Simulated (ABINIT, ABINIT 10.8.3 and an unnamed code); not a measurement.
## Ag2S (P2_1/c): one GW calculation in two programs

At matched settings, how closely do two programs agree for Ag2S (P2_1/c)?

Main program and level: ABINIT 10.8.3 and the unnamed code; LDA and many-body steps on it, plane waves.

This is a report of a sequence of runs, with most program output left out.

In doubt: one-shot GW on d or f shells is unsure (steps 5, 6, 7), so the values of those runs are not to be relied on.

**1. Starting point**

The structure is monoclinic, space group P2_1/c (No. 14). Conventional cell: a = 4.231 Å, b = 6.930 Å, c = 8.290 Å, α = 90.00°, β = 110.70°, γ = 90.00°. Nearest to Ag lie 3 S at 2.48 to 3.03 Å. Ag has 4 S at 2.55 to 2.99 Å nearest. Nearest to S lie 7 Ag at 2.48 to 3.03 Å. Farther neighbours and most contacts between anions are not listed.

The cell and positions come from the Crystallography Open Database and are kept as given unless a step says otherwise.

**2. Empty states on the mesh, 2×2×2 mesh, 501 bands**

This step: ABINIT 10.8.3; DFT, LDA, plane waves, norm-conserving pseudopotentials.

The sums over transitions need many empty states on a uniform mesh; this step solves for them.

The input, run.abi:

```
acell 3*1.0 Angstrom
rprim 
  4.231000000000 0.000000000000 0.000000000000
  0.000000000000 6.930000000000 -0.000000000000
  -2.930223643900 -0.000000000000 7.755264427900
ntypat 2
znucl 47 16
natom 12
typat 1 1 1 1 1 1 1 1 2 2 2 2
xred 
  0.456200000000 0.983100000000 0.692500000000
  0.543800000000 0.483100000000 0.807500000000
  0.543800000000 0.016900000000 0.307500000000
  0.456200000000 0.516900000000 0.192500000000
  0.853500000000 0.678700000000 0.563800000000
  0.146500000000 0.178700000000 0.936200000000
  0.146500000000 0.321300000000 0.436200000000
  0.853500000000 0.821300000000 0.063800000000
  0.238800000000 0.762000000000 0.869400000000
  0.761200000000 0.262000000000 0.630600000000
  0.761200000000 0.238000000000 0.130600000000
  0.238800000000 0.738000000000 0.369400000000
pp_dirpath "pseudos"
pseudos "Ag.upf, S.upf"
ecut 39
ngkpt 2 2 2
nshiftk 1
shiftk 0 0 0
kptopt 1
chksymbreak 0
iscf -2
irdden 1
istwfk *1
nband 501
nbdbuf 44
tolwfr 1e-09
nstep 60
prtvol 0
indata_prefix "in"
outdata_prefix "out"
tmpdata_prefix "tmp"
```

Started as:

```bash
OMP_NUM_THREADS=2 mpirun -n 8 abinit run.abi > log
```

Numbers from this step:

```yaml
gap: 0.5989 eV
k_of_the_valence_top: 0, 0, 0
k_of_the_conduction_bottom: 0, 0, 0
least_direct_gap: 0.5989 eV
k_points_computed: 8
lowest_point_of_the_top_converged_band_above_the_valence_top: 70.9692 eV
```

On this mesh the gap is 0.599 eV.

The density comes from a self-consistent run that is not shown.

**3. Screening, 2×2×2 mesh, 238 bands, screening to 114.3 eV**

The RPA dielectric matrix is built and inverted for each q.

This step: RPA screening on LDA, plane waves, norm-conserving pseudopotentials.

run.abi, as its differences from that of step 2:

```diff
@@ -30,10 +30,11 @@
 chksymbreak 0
-iscf -2
-irdden 1
 istwfk *1
-nband 501
-nbdbuf 44
-tolwfr 1e-09
-nstep 60
-prtvol 0
+occopt 1
+irdwfk 1
+optdriver 3
+nband 238
+ecuteps 4.2
+inclvkb 2
+awtr 1
+symchi 1
 indata_prefix "in"
@@ -41 +42,2 @@
 tmpdata_prefix "tmp"
+gwmem 10
```

Started as:

```bash
OMP_NUM_THREADS=1 mpirun -n 16 abinit run.abi > log
```

This step gave:

```yaml
eps_infinity_with_local_fields_on_this_mesh_along_the_program_s_q_direction: 30.53
the_same_without_local_fields: 32.42
plasma_frequency: 32.67 eV
plane_waves_in_the_screening_matrix: 631
```

Local fields lower ε∞ by 6 %. On a Γ-centred mesh this coarse the value itself is usually too large, while a short band sum pulls it down.

**4. ABINIT, norm-conserving, Godby-Needs plasmon pole**

The self-energy is evaluated for the states that the input lists, and the levels follow from it, in one-shot runs by the linearised quasiparticle equation.

This step: G0W0 on LDA, plane waves, norm-conserving pseudopotentials.

run.abi, as its differences from that of step 3:

```diff
@@ -33,8 +33,15 @@
 irdwfk 1
-optdriver 3
+optdriver 4
 nband 238
+gwcalctyp 0
+ecutsigx 39
+symsigma 1
+nkptgw 1
+kptgw 
+  0.0000000000 0.0000000000 0.0000000000
+bdgw 
+  87 90
 ecuteps 4.2
-inclvkb 2
-awtr 1
-symchi 1
+irdscr 1
+ppmodel 1
 indata_prefix "in"
```

Numbers from this step:

- G0W0 gap on the points computed: 0.9620 eV
- starting gap on the mesh: 0.5989 eV
- k of the valence top: 0, 0, 0
- k of the conduction bottom: 0, 0, 0
- Z at the valence top: 0.791
- Z at the conduction bottom: 0.797
- least direct G0W0 gap on the computed points: 0.9620 eV

The gap on the mesh goes from 0.60 eV to 0.96 eV, a correction of +0.36 eV.

**5. The unnamed code, norm-conserving, Godby-Needs plasmon pole**

This step: unnamed code; G0W0 on LDA, plane waves, norm-conserving pseudopotentials.

G0W0 replaces the xc potential by the self-energy, built once from these orbitals. Only a window of levels is corrected, while the sums run over the empty bands that the input names.

The input, input.yaml:

```yaml
crystal:
  lattice:
    - [4.231, 0.0, 0.0]
    - [0.0, 6.93, 0.0]
    - [-2.9302236439, 0.0, 7.7552644279]
  atoms:
    - { symbol: Ag, position: [0.4562, 0.9831, 0.6925] }
    - { symbol: Ag, position: [0.5438, 0.4831, 0.8075] }
    - { symbol: Ag, position: [0.5438, 0.0169, 0.3075] }
    - { symbol: Ag, position: [0.4562, 0.5169, 0.1925] }
    - { symbol: Ag, position: [0.8535, 0.6787, 0.5638] }
    - { symbol: Ag, position: [0.1465, 0.1787, 0.9362] }
    - { symbol: Ag, position: [0.1465, 0.3213, 0.4362] }
    - { symbol: Ag, position: [0.8535, 0.8213, 0.0638] }
    - { symbol: S, position: [0.2388, 0.762, 0.8694] }
    - { symbol: S, position: [0.7612, 0.262, 0.6306] }
    - { symbol: S, position: [0.7612, 0.238, 0.1306] }
    - { symbol: S, position: [0.2388, 0.738, 0.3694] }
kpoints:
  mp_grid: { grid: [2, 2, 2] }
hamiltonian:
  xc: lda
  pseudopotentials: { kind: nc, accuracy: standard }
scf:
  occupations: { method: fixed }
gw:
  n_empty_bands: 150
  ecut_chi: 114.29
  qp_bands: [v2, c2]
  qp_kpoints: [[0.0, 0.0, 0.0]]
  screening: { model: godby_needs }
  pair_densities: pseudo
  plasmon_pole_fit_frequency: 32.6683
basis:
  ecutwfc: 1061.24
```

Started as:

```bash
dft run input.yaml --threads 16 --pin off --max-ram 29491MiB --backend cpu --events-out ev --progress --plain --runs-dir out
```

Elapsed: 34 s, on 16 threads; peak memory 4.6 GiB; 8.6 min of CPU time.

This step gave:

- G0W0 gap on the points computed: 0.9824 eV
- starting gap on the mesh: 0.6001 eV
- Z at the valence top: 0.7817
- Z at the conduction bottom: 0.7874
- k of the valence top: 0, 0, 0
- k of the conduction bottom: 0, 0, 0
- gap by the linearised equation: 0.9828 eV

Against G0W0 in ABINIT (2×2×2 mesh, 238 bands, screening to 114.3 eV, Godby-Needs plasmon pole), the gap moves by +0.020 eV.

**6. The unnamed code, PAW, contour deformation**

This step: G0W0 on LDA, plane waves, PAW.

input.yaml, as its differences from that of step 5:

```diff
@@ -22,3 +22,2 @@
   xc: lda
-  pseudopotentials: { kind: nc, accuracy: standard }
 scf:
@@ -30,6 +29,2 @@
   qp_kpoints: [[0.0, 0.0, 0.0]]
-  screening: { model: godby_needs }
-  pair_densities: pseudo
-  plasmon_pole_fit_frequency: 32.6683
-basis:
-  ecutwfc: 1061.24
+  screening: { model: contour_deformation }
```

Elapsed: 27 s, on 16 threads; peak memory 1.8 GiB.

Numbers from this step:

```
G0W0 gap on the points computed : 0.9198 eV
starting gap on the mesh        : 0.5997 eV
Z at the valence top            : 0.7297
Z at the conduction bottom      : 0.7397
k of the valence top            : 0, 0, 0
k of the conduction bottom      : 0, 0, 0
gap by the linearised equation  : 0.9331 eV
```

Against G0W0 in ABINIT (2×2×2 mesh, 238 bands, screening to 114.3 eV, Godby-Needs plasmon pole), the gap moves by −0.042 eV.

**7. The unnamed code, norm-conserving, contour deformation**

This step: G0W0 on LDA, plane waves, norm-conserving pseudopotentials.

input.yaml, as its differences from that of step 6:

```diff
@@ -22,2 +22,3 @@
   xc: lda
+  pseudopotentials: { kind: nc, accuracy: standard }
 scf:
@@ -30 +31,4 @@
   screening: { model: contour_deformation }
+  pair_densities: pseudo
+basis:
+  ecutwfc: 1061.24
```

Run time: 44 s. Hardware: 16 threads; peak memory 4.6 GiB.

Numbers from this step:

- G0W0 gap on the points computed: 0.9616 eV
- starting gap on the mesh: 0.6001 eV
- k of the valence top: 0, 0, 0
- k of the conduction bottom: 0, 0, 0
- gap by the linearised equation: 0.9664 eV

Against G0W0 in the unnamed code (2×2×2 mesh, 238 bands, screening to 114.29 eV, contour deformation), the gap moves by +0.042 eV.

**8. Side by side**

Times are wall times on the hardware named with each run, good to a factor of about two.

| run | mesh | bands | screening cutoff (eV) | DFT gap (eV) | gap on the mesh (eV) | direct (eV) | ε∞ used | time |
| --- | --- | --- | --- | --- | --- | --- | --- | --- |
| ABINIT, norm-conserving, Godby-Needs plasmon pole | 2×2×2 | 238 | 114.3 | 0.599 | 0.962 | 0.962 | 30.53 | - |
| unnamed code, norm-conserving, Godby-Needs plasmon pole | 2×2×2 | 238 | 114.29 | 0.600 | 0.982 | - | 26.49 | 34 s |
| unnamed code, PAW, contour deformation | 2×2×2 | 238 | 114.29 | 0.600 | 0.920 | - | 26.48 | 27 s |
| unnamed code, norm-conserving, contour deformation | 2×2×2 | 238 | 114.29 | 0.600 | 0.962 | - | 26.49 | 44 s |

**9. Results**

```yaml
abinit_norm_conserving_godby_needs_plasmon_pole: 0.962 eV
dft_norm_conserving_godby_needs_plasmon_pole: 0.982 eV
dft_paw_contour_deformation: 0.920 eV
dft_norm_conserving_contour_deformation: 0.962 eV
known_limits: not at the basis limit; mesh may overstate the screening; d shell near the gap, gap tends to lie low; no spin-orbit coupling; coarse k mesh
```

unnamed code, norm-conserving, Godby-Needs plasmon pole lies +0.020 eV from ABINIT, norm-conserving, Godby-Needs plasmon pole; the starts differ by +0.001 eV and the shifts by +0.019 eV. The unnamed code, PAW, contour deformation lies −0.042 eV from ABINIT, norm-conserving, Godby-Needs plasmon pole; the starts differ by +0.001 eV and the shifts by −0.043 eV. The unnamed code solves the quasiparticle equation for its root while ABINIT linearises it; linearised, the unnamed code gives 0.933 eV, −0.029 eV from ABINIT. The unnamed code, norm-conserving, contour deformation lies −0.0004 eV from ABINIT, norm-conserving, Godby-Needs plasmon pole; the starts differ by +0.001 eV and the shifts by −0.002 eV. The unnamed code solves the quasiparticle equation for its root while ABINIT linearises it; linearised, the unnamed code gives 0.966 eV, +0.004 eV from ABINIT. Rows with PAW differ in potentials and in the treatment of core-valence exchange; only pairs with norm-conserving files and the same frequency model test the programs themselves. The unnamed code builds its density on the GW mesh itself and its time holds the whole chain; ABINIT read a density from a denser mesh. Bands and cutoff are finite, so the gap is not at the basis limit. The miss can reach some tenths of an eV and take either sign; the mesh is an error of its own. In the G0W0 runs levels were corrected at 1 k point alone, so a gap called «on the mesh» is the least over those, and an edge elsewhere would be missed. Mesh or cutoff lie under what a gap needs, so these runs test behaviour and cost; their gaps are not to be quoted. The 2×2×2 mesh is coarse for this cell (its supercell is 8 Å along the shortest edge). The RPA ε∞ on it, from the LDA start, is 19.82, 25.30 and 34.34; such meshes misread the long-range screening, most where the gap is narrow. The RPA ε∞ on this mesh reaches over 25; with a narrow direct gap a coarse mesh can overstate it, and the correction is then too small. A d shell, filled or nearly so, lies near the gap. One-shot GW converges very slowly in bands there, not always from below, and on a semilocal start the gap tends to come out low; starts rich in exact exchange can overshoot instead. The many-body steps are scalar-relativistic: spin-orbit coupling is not in them.

[Paths, hosts, dates, memory and timing lines, banners, echoed tables and standing remarks are left out of the program output.]

[Logs are printed without paths, hosts, clocks, repeated set-up lines and the standing remarks that a program may print on its own settings, such as how far it seeks lower states.]

[Runs of the session that timed out or met a known fault of the program may be left out.]

[Hosts, paths, dates, database ids (printed as entryN), source tags and the programs' standing remarks are cut or masked in the printed files.]

[G0W0 gaps are taken among the corrected bands and points alone; a level outside them can change the order at an edge.]

[Where the unnamed code stands beside ABINIT at settings called matched, ABINIT's density can come from a denser mesh and the files from another edition; pairs whose starting gaps differed by over 0.03 eV were left out, so agreement reads better than it is.]
